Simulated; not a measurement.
# V_O (−1) in a 72-atom cell of SnO2 (P4_2/mnm)

How does the lattice of SnO2 (P4_2/mnm) respond to V_O at charge −1, and which states lie at the filling edge? The model is a cell of 72 host atoms with 1 O taken out.

Main program and level: unnamed code; plane-wave PAW DFT, PBEsol; relaxation and single points of a defect supercell at fixed charge in a uniform background.

This is a report of a sequence of runs, with most program output left out.

## 1. The starting structure

The cell holds 71 atoms: 24 Sn and 47 O. Cell: a = 9.537 Å, b = 9.538 Å, c = 9.634 Å, α = 90.0°, β = 90.0°, γ = 90.0°. It derives from SnO2 (space group P4_2/mnm). Nearest the centre at fractional (0.403, 0.597, 0.500): Sn25 at 2.07 Å, Sn67 at 2.07 Å, Sn61 at 2.07 Å, O46 at 2.61 Å, O68 at 2.92 Å, O62 at 2.92 Å, O32 at 2.92 Å, O27 at 2.92 Å. The cell carries charge −1.

Coordinates:

```xyz
71
Lattice="9.5366 0.0000 0.0000 0.0000 9.5379 0.0000 0.0000 0.0000 9.6341" Properties=species:S:1:pos:R:3 pbc="T T T"
Sn    2.3841    2.3845    1.6057
Sn    0.0000    0.0000    0.0000
O     1.4603    1.4609    0.0000
O     3.8444    0.9235    1.6057
O     0.9239    3.8454    1.6057
O     3.3080    3.3080    0.0000
Sn    2.3841    2.3845    4.8171
Sn    0.0000    0.0000    3.2114
O     1.4603    1.4609    3.2114
O     3.8444    0.9235    4.8171
O     0.9239    3.8454    4.8171
O     3.3080    3.3080    3.2114
Sn    2.3841    2.3845    8.0284
Sn    0.0000    0.0000    6.4228
O     1.4603    1.4609    6.4228
O     3.8444    0.9235    8.0284
O     0.9239    3.8454    8.0284
O     3.3080    3.3080    6.4228
Sn    2.3841    7.1534    1.6057
Sn    0.0000    4.7689    0.0000
O     1.4603    6.2299    0.0000
O     3.8444    5.6925    1.6057
O     0.9239    8.6143    1.6057
O     3.3080    8.0770    0.0000
Sn    2.3841    7.1534    4.8171
Sn    0.0000    4.7689    3.2114
O     1.4603    6.2299    3.2114
O     0.9239    8.6143    4.8171
O     3.3080    8.0770    3.2114
Sn    2.3841    7.1534    8.0284
Sn    0.0000    4.7689    6.4228
O     1.4603    6.2299    6.4228
O     3.8444    5.6925    8.0284
O     0.9239    8.6143    8.0284
O     3.3080    8.0770    6.4228
Sn    7.1524    2.3845    1.6057
Sn    4.7683    0.0000    0.0000
O     6.2286    1.4609    0.0000
O     8.6127    0.9235    1.6057
O     5.6921    3.8454    1.6057
O     8.0763    3.3080    0.0000
Sn    7.1524    2.3845    4.8171
Sn    4.7683    0.0000    3.2114
O     6.2286    1.4609    3.2114
O     8.6127    0.9235    4.8171
O     5.6921    3.8454    4.8171
O     8.0763    3.3080    3.2114
Sn    7.1524    2.3845    8.0284
Sn    4.7683    0.0000    6.4228
O     6.2286    1.4609    6.4228
O     8.6127    0.9235    8.0284
O     5.6921    3.8454    8.0284
O     8.0763    3.3080    6.4228
Sn    7.1524    7.1534    1.6057
Sn    4.7683    4.7689    0.0000
O     6.2286    6.2299    0.0000
O     8.6127    5.6925    1.6057
O     5.6921    8.6143    1.6057
O     8.0763    8.0770    0.0000
Sn    7.1524    7.1534    4.8171
Sn    4.7683    4.7689    3.2114
O     6.2286    6.2299    3.2114
O     8.6127    5.6925    4.8171
O     5.6921    8.6143    4.8171
O     8.0763    8.0770    3.2114
Sn    7.1524    7.1534    8.0284
Sn    4.7683    4.7689    6.4228
O     6.2286    6.2299    6.4228
O     8.6127    5.6925    8.0284
O     5.6921    8.6143    8.0284
O     8.0763    8.0770    6.4228
```

Known beforehand: the electronic dielectric constant, (4.60, 4.60, 4.91), and the static one, (13.48, 13.48, 10.41), from a response run on this crystal (DFPT, PBEsol) at that run's own cell.

The cell's shortest repeat is 9.5 Å.

The run is spin-polarised, with the moment locked to 1 μB.

## 2. Geometry, PBEsol

Each atom starts 0.05 Å or so off its site in a random direction: a symmetric start keeps its symmetry, and would miss off-centre moves and Jahn–Teller distortions. Forces are taken at one point at (¼, ¼, ¼). The cell holds 1 electron more than the neutral one, with a uniform background that keeps it neutral on the whole. The electron count is odd, so at least one spin is unpaired; this run locks the moment at 1 μB.

The input, qm1_M1.relax/input.yaml:

```yaml
crystal:
  lattice:
    - [4.76829321, 0.0, 0.0]
    - [0.0, 4.76893569, 0.0]
    - [0.0, 0.0, 3.21137958]
  atoms:
    - { symbol: Sn, position: [0.5, 0.5, 0.5] }
    - { symbol: Sn, position: [0.0, 0.0, 0.0] }
    - { symbol: O, position: [0.3062512, 0.30634092, 0.0] }
    - { symbol: O, position: [0.8062512, 0.19365908, 0.5] }
    - { symbol: O, position: [0.1937488, 0.80634092, 0.5] }
    - { symbol: O, position: [0.6937488, 0.69365908, 0.0] }
  supercell: [2, 2, 3]
  defects: [{ vacancy: 27 }]
total_charge: -1
basis:
  ecutwfc: 420
  xc_grid: 2
hamiltonian:
  xc: pbesol
  pseudopotentials: { kind: paw, paw: { folder: soft_1 }, xc_functional: pbe }
kpoints:
  mp_grid: { grid: [1, 1, 1], shift: [0.25, 0.25, 0.25] }
magnetization:
  spin_polarized: true
  initial_magnetization: 1
  spin_locking: { lock_magnetization: hard }
scf:
  occupations: { method: fixed }
  max_iter: 60
output:
  forces: true
  charged_corrections: { epsilon: [4.6, 4.6, 4.91], static_epsilon: [13.48, 13.48, 10.41] }
relax:
  f_tol: 0.02
  max_steps: 80
  random_displacement: { amplitude: 0.05, seed: 6388 }
checkpoint:
  write: "../qm1_M1.relax.run"
  compress: false
  write_wavefunctions: true
  write_every: 100000
```

Run with:

```bash
dft run input.yaml --threads 4 --pin off --max-ram 15073MiB --backend cpu --events-out ev --progress --plain --runs-dir out
```

Run time: 3.5 min. Hardware: 4 threads of Arm Neoverse V2, shared host; peak memory 3.6 GiB; 14 min of CPU time.

The steps of the relaxation:

```csv
step,energy less that of the first step (eV),largest force component (eV/Å)
1,0.0000,2.4410
2,-1.1527,0.5090
3,-1.3476,0.0530
4,-1.3493,0.0250
5,-1.3497,0.0260
6,-1.3500,0.0221
7,-1.3503,0.0124
```

The atoms that moved most (Å, from the sites as typed, ahead of the random displacement, the mean shift of all atoms taken out):

```csv
atom,dx,dy,dz,length
Sn67,-0.051,0.051,-0.049,0.087
Sn61,-0.047,0.047,0.045,0.081
O32,0.039,-0.042,-0.011,0.058
O27,0.039,-0.041,0.007,0.057
O29,0.041,-0.038,0.011,0.057
O52,-0.020,0.024,-0.047,0.057
O35,0.040,-0.037,-0.007,0.055
O40,-0.022,0.019,0.046,0.054
```

The largest force component ends at 0.0124 eV/Å, within the tolerance of 0.02 eV/Å. The energy fell by 1.35 eV, counted from the randomly displaced start.

The atoms nearest to the centre after the run:

```csv
atom,distance (Å)
Sn67,1.984
Sn61,1.990
Sn25,2.055
O46,2.625
O29,2.882
O32,2.883
O27,2.885
O35,2.886
O68,2.908
O12,2.909
O62,2.914
O18,2.916
```

## 3. Single point on the relaxed structure

The relaxed structure is kept and the sampling changed to a 2×2×2 shifted mesh. This run also reports how far each state near the gap is spread, and the spin density at the nuclei.

The sampling is now a 2×2×2 shifted mesh.

The input, qm1_M1.point/input.yaml:

```yaml
crystal:
  checkpoint: "../qm1_M1.relax.run"
  host: checkpoint
total_charge: -1
basis:
  ecutwfc: 420
  xc_grid: 2
hamiltonian:
  xc: pbesol
  pseudopotentials: { kind: paw, paw: { folder: soft_1 }, xc_functional: pbe }
kpoints:
  mp_grid: { grid: [2, 2, 2], shift: [0.5, 0.5, 0.5] }
magnetization:
  spin_polarized: true
  initial_magnetization: 1
  spin_locking: { lock_magnetization: hard }
scf:
  occupations: { method: fermi_dirac, width: 0.01 }
  max_iter: 60
output:
  forces: true
  eigenvalues: true
  charged_corrections:
    epsilon: [4.6, 4.6, 4.91]
    static_epsilon: [13.48, 13.48, 10.41]
    defect_position: [0.403126, 0.59683, 0.5]
  eigenstates: { localisation: true }
  populations: true
  efg: {}
  band_densities: [{ bands: [v1, v1] }, { bands: [c1, c1] }]
  write_density: true
  write_potential: true
  volumetric_format: npy
  elf: true
checkpoint:
  read: "../qm1_M1.relax.run"
  write: "../qm1_M1.point.run"
  compress: false
  write_wavefunctions: false
  write_every: 100000
```

It took 5.1 min on 4 threads; peak memory 6.2 GiB; 19 min of CPU time.

Under PBEsol at a 2×2×2 shifted mesh the largest force component on this structure is 0.10 eV/Å, so it isn't at rest in these settings.

From eigenstates.tsv, first k-point; energies on the run's zero. The participation number counts the atoms that a state is spread over, of 71; bands count from 0.

```csv
spin,band,energy (eV),occupation,participation,largest share on,share
down,303,8.457,1.00,36.3,O52,0.06
down,304,8.522,1.00,30.5,O41,0.06
down,305,8.538,1.00,36.7,O52,0.04
down,306,8.573,1.00,37.9,O46,0.05
down,307,8.865,1.00,45.9,O52,0.03
down,308,9.982,1.00,17.1,Sn67,0.13
down,309,11.415,0.00,60.7,Sn67,0.04
down,310,12.018,0.00,18.2,Sn25,0.19
down,311,12.225,0.00,18.7,Sn61,0.14
down,312,12.925,0.00,61.9,Sn61,0.03
down,313,13.019,0.00,59.6,Sn2,0.04
up,304,8.508,1.00,30.5,O41,0.06
up,305,8.524,1.00,36.8,O52,0.04
up,306,8.559,1.00,38.2,O44,0.04
up,307,8.851,1.00,45.9,O52,0.03
up,308,9.895,1.00,16.8,Sn67,0.13
up,309,11.374,1.00,61.6,Sn67,0.04
up,310,11.975,0.00,17.8,Sn25,0.19
up,311,12.178,0.00,18.0,Sn61,0.14
up,312,12.893,0.00,62.2,Sn61,0.03
up,313,12.991,0.00,59.2,Sn2,0.04
up,314,13.101,0.00,57.0,Sn25,0.05
```

Valence electrons by atom (Löwdin), nearest atoms first, with the excess over far atoms of the same element, which can also hold differences between inequivalent host sites (the log counts sites from 0):

```csv
atom,distance from the centre (Å),electrons,excess
Sn67,1.98,12.603,0.285
Sn61,1.99,12.598,0.280
Sn25,2.05,12.522,0.204
O46,2.63,6.797,-0.004
O29,2.88,6.793,-0.009
O32,2.88,6.793,-0.009
O27,2.88,6.793,-0.009
O35,2.89,6.793,-0.009
```

The atoms' spheres hold 0.58 of the 1 μB, none over 0.03 μB.

Isotropic hyperfine couplings from the contact spin densities (Fermi contact term with core polarisation, no dipolar part), the largest:

```csv
atom,isotope,distance from the centre (Å),contact spin density (e/Å³),A (MHz)
Sn2,119Sn,7.27,5.97,-1483.7
Sn8,119Sn,5.67,4.93,-1225.6
Sn14,119Sn,5.68,4.92,-1220.9
Sn36,119Sn,5.65,4.91,-1219.5
Sn48,119Sn,5.65,4.91,-1218.3
Sn25,119Sn,2.05,4.72,-1173.2
Sn20,119Sn,6.24,4.68,-1162.6
Sn37,119Sn,6.24,4.68,-1162.2
Sn19,119Sn,3.82,4.14,-1028.0
Sn30,119Sn,3.83,4.13,-1024.6
```

Spin density in the ab plane at fractional z = 0.500, through the centre, with atoms of Sn and O within 0.45 Å of it.

Ten even steps from '_' (-0.17 × 1e-2 e/Å³) to '@' (3.60 × 1e-2 e/Å³), each cell a mean:
```
________________________________..____________________
__..--::____________________..--==::__________________
__..--..______________________::::::__________________
____________......______________________....__________
__________..____....________________________..________
________..______......________________________..______
________..______..::::....____________________________
__________......::----::....__________________________
____________..::::------::::..__________________....__
______________..::::------::..__________________----__
________________..::--====--..________________..::..__
__________________..::----::..________________________
____..______________........__..::____________________
__::==::____________________..%%@@::__________________
__::==::____________________..++@@##..________________
____....______________________..----..________________
______________________________________________________
________..____________________________________..______
________..__________________________________..________
__________..____________________________......________
______________________....______________..______....__
__________________..--==::____________________..====..
____________________..::..____________________..::::__
______________________________________________________
```
Columns run along a (9.5 Å), rows up along b (9.5 Å). Atoms in or near the plane, at fractional coordinates: Sn at (0.25, 0.25), O at (0.40, 0.10), O at (0.10, 0.40), Sn at (0.25, 0.75), O at (0.10, 0.90), Sn at (0.75, 0.25), O at (0.90, 0.10), O at (0.60, 0.40), Sn at (0.75, 0.75), O at (0.90, 0.60), O at (0.60, 0.90).

ELF in the ab plane at fractional z = 0.500, through the centre, with atoms of Sn and O within 0.45 Å of it. It is the smooth field of the valence electrons, not physical close to the nuclei.

Ten even steps from '_' (0.00) to '@' (0.84), each cell a mean:
```
--##@@@@@@++..____..::::....++%%@@@@%%--______::::....
**%%##%%@@##::____________==%%%%**@@@@++..__________..
%%@@****@@**::....______..++@@%%**%%%%==......______::
##@@@@@@##--::::::..______==%%@@@@@@++::::::....____..
--**##++--..____..::..____..==****==::..__..::..______
__......::________::::..______........______..::..____
______..::..____..----::..________..::______..::----::
--____....::..::----==++--..______..::::..::--**@@@@##
++..____....::::--++##%%##==..______......::##@@%%@@@@
++..________..::--**%%@@%%**::__________..==@@%%++##@@
--______________::**%%%%##++::..__________--%%@@@@%%##
..::==++==..______--++**++--::--++++::____..++%%%%**--
--##@@@@@@++..______..::::::++%%@@@@%%--______::::....
##%%##%%@@##::__________..==%%%%##@@@@++..__________::
%%@@**##@@**::....______..++@@%%**%%%%==....________::
##@@@@@@##--::::::..______==@@@@@@@@++::::::....____..
--**##++::..____..::..____..++##**==::..__..::..______
__......::________::..________....::..______......____
______..::..____..::::----..______..::______..::----::
::____....::....::==%%@@%%++..____..::::..::--**%%@@##
++..____......::==@@%%@@@@%%::______......::##@@%%@@@@
++..__________::##@@**++@@%%::__________..==@@%%++##@@
--____________..##@@@@%%%%++..____________==%%@@@@%%##
..::==++==..____--##%%##++....--++++--____..++%%%%**--
```
Columns run along a (9.5 Å), rows up along b (9.5 Å). Atoms in or near the plane, at fractional coordinates: Sn at (0.25, 0.25), O at (0.40, 0.10), O at (0.10, 0.40), Sn at (0.25, 0.75), O at (0.10, 0.90), Sn at (0.75, 0.25), O at (0.90, 0.10), O at (0.60, 0.40), Sn at (0.75, 0.75), O at (0.90, 0.60), O at (0.60, 0.90).

Valence density in the ab plane at fractional z = 0.500, through the centre, with atoms of Sn and O within 0.45 Å of it. It is the smooth field of the valence electrons, not physical close to the nuclei.

Ten even steps from '0' (0 e/Å³) to '9' (11 e/Å³), each cell a mean:
```
001100000000000110000000000
024410000000001353000000000
025510000000001453000000000
001100000000000111000000000
000001341000000000034300000
000003894000000000169720000
000003773000000000147510000
000000110000000000011100000
000000000000000000000002330
000000000000000000000003651
000000000000000000000001320
000000000000000000000000000
001100000000000110000000000
024410000000001353000000000
025510000000001463000000000
001100000000000121000000000
000001331000000000034300000
000004884000000000169720000
000003773000000000157510000
000000220000000000012100000
000000000133100000000002320
000000000156200000000003641
000000000123100000000001320
000000000000000000000000000
```
Columns run along a (9.5 Å), rows up along b (9.5 Å). Atoms in or near the plane, at fractional coordinates: Sn at (0.25, 0.25), O at (0.40, 0.10), O at (0.10, 0.40), Sn at (0.25, 0.75), O at (0.10, 0.90), Sn at (0.75, 0.25), O at (0.90, 0.10), O at (0.60, 0.40), Sn at (0.75, 0.75), O at (0.90, 0.60), O at (0.60, 0.90).

## 4. A twin run

The first relaxation is repeated from another random start, with a change in its input.

The input, qm1_M1.try0/input.yaml:

```yaml
crystal:
  lattice:
    - [4.76829321, 0.0, 0.0]
    - [0.0, 4.76893569, 0.0]
    - [0.0, 0.0, 3.21137958]
  atoms:
    - { symbol: Sn, position: [0.5, 0.5, 0.5] }
    - { symbol: Sn, position: [0.0, 0.0, 0.0] }
    - { symbol: O, position: [0.3062512, 0.30634092, 0.0] }
    - { symbol: O, position: [0.8062512, 0.19365908, 0.5] }
    - { symbol: O, position: [0.1937488, 0.80634092, 0.5] }
    - { symbol: O, position: [0.6937488, 0.69365908, 0.0] }
  supercell: [2, 2, 3]
  defects: [{ vacancy: 27 }]
total_charge: -1
basis:
  ecutwfc: 420
  xc_grid: 2
hamiltonian:
  xc: pbesol
  pseudopotentials: { kind: paw, paw: { folder: soft_1 }, xc_functional: pbe }
kpoints:
  mp_grid: { grid: [1, 1, 1], shift: [0.25, 0.25, 0.25] }
magnetization:
  spin_polarized: true
  initial_magnetization: 1
  spin_locking: { lock_magnetization: hard }
scf:
  occupations: { method: cold, width: 0.05 }
  max_iter: 60
output:
  forces: true
  charged_corrections:
    epsilon: [4.6, 4.6, 4.91]
    static_epsilon: [13.48, 13.48, 10.41]
    defect_position: [0.403126, 0.59683, 0.5]
relax:
  f_tol: 0.02
  max_steps: 40
  random_displacement: { amplitude: 0.05, seed: 6488 }
```

Run time: 4.2 min. Hardware: 4 threads; peak memory 3.4 GiB.

What was changed: wide smearing. The energy moves by 0.1 meV alone, so this change doesn't matter here.

From the caveats of place-levels on the PBEsol run of this state at a 2×2×2 shifted mesh, each cut to its opening words:

- charge −1 (1 μB): it parts from the run at its places by a charge that spreads by about 3.6 Å along one vector (1.7 Å or more is wide), by its potential at epsilon [4.6, 4.6, [...]
- charge −1 (1 μB): a band-filling correction moves a carrier to the host's band edge, which changes its energy by -1.446 eV
- charge −1 (1 μB): its displacements don't fall off away from the defect: farther atoms stand 0.017 Å off the host's places
- charge −1 (1 μB): its moments are held at its close (magnetization.spin_locking), by a field of 0.017 eV a Bohr magneton, and its energy and levels are of the state that this [...]

## 5. Summary of results

* charge: −1
* total moment: 1.00 μB, locked in the input
* energy gained in the first finished relaxation of this state as set up: 1.35 eV, from the randomly displaced start
* largest displacement from the ideal sites: 0.09 Å
* atoms nearest to the centre: Sn 1.98, Sn 1.99, Sn 2.05, O 2.63, O 2.88, O 2.88, O 2.88, O 2.89, O 2.91, O 2.91, O 2.91, O 2.92 Å
* states at the filling edge: highest filled above lowest empty

**Reading.** At charge −1 the cell relaxes by 1.35 eV from its start (a figure that depends in part on that start) in its first finished relaxation; after the last one (PBEsol) atoms stand up to 0.09 Å from the ideal sites. place-levels (PBEsol) holds charge −1 at 1 μB, and puts (0/−1) at 0.95 eV (with band filling) (no change of the lowest state) above the valence top, with a gap of 0.92 eV. The energy fell by 1.350 eV from the randomly displaced start; against the sites as typed, Sn67 ends farthest off, by 0.09 Å, once the mean shift is taken out. Against a neutral run at the same places, place-levels reads the difference in charge as wide (3.64 Å where it is widest against the cell, wide from 1.67 Å); the carrier so read can be that of either run. Under PBEsol at a 2×2×2 shifted mesh, the highest filled level lies above the lowest empty one, over k-points or spin channels, under a smearing of 0.01 eV. Under PBEsol at a 2×2×2 shifted mesh, the place-levels run that reads this state adds a band-filling term of -1.45 eV, which it does where it finds carriers beyond a band edge of the host. Under PBEsol the spin or a carrier reads as spread out; as far as it is, those hyperfine couplings shrink as the cell grows and aren't those of a centre alone. Limits: PBEsol makes the gap too small and tends to spread out bound carriers; spin–orbit coupling, which can matter with heavy atoms, is left out; force components of up to 0.10 eV/Å remain in a run at the final settings.

[Logs are printed without paths, hosts, clocks, repeated set-up lines and the standing remarks that a program may print on its own settings, such as how far it seeks lower states.]

[Hosts, paths, dates, database ids (printed as entryN), source tags and the programs' standing remarks are cut or masked in the printed files.]

[A defect's name tells the site on which it was built; relaxed atoms can leave that site.]

[For some hosts the program warned that the k-mesh of the response run may be too coarse for force constants and the static dielectric constant; such warnings are not shown here.]
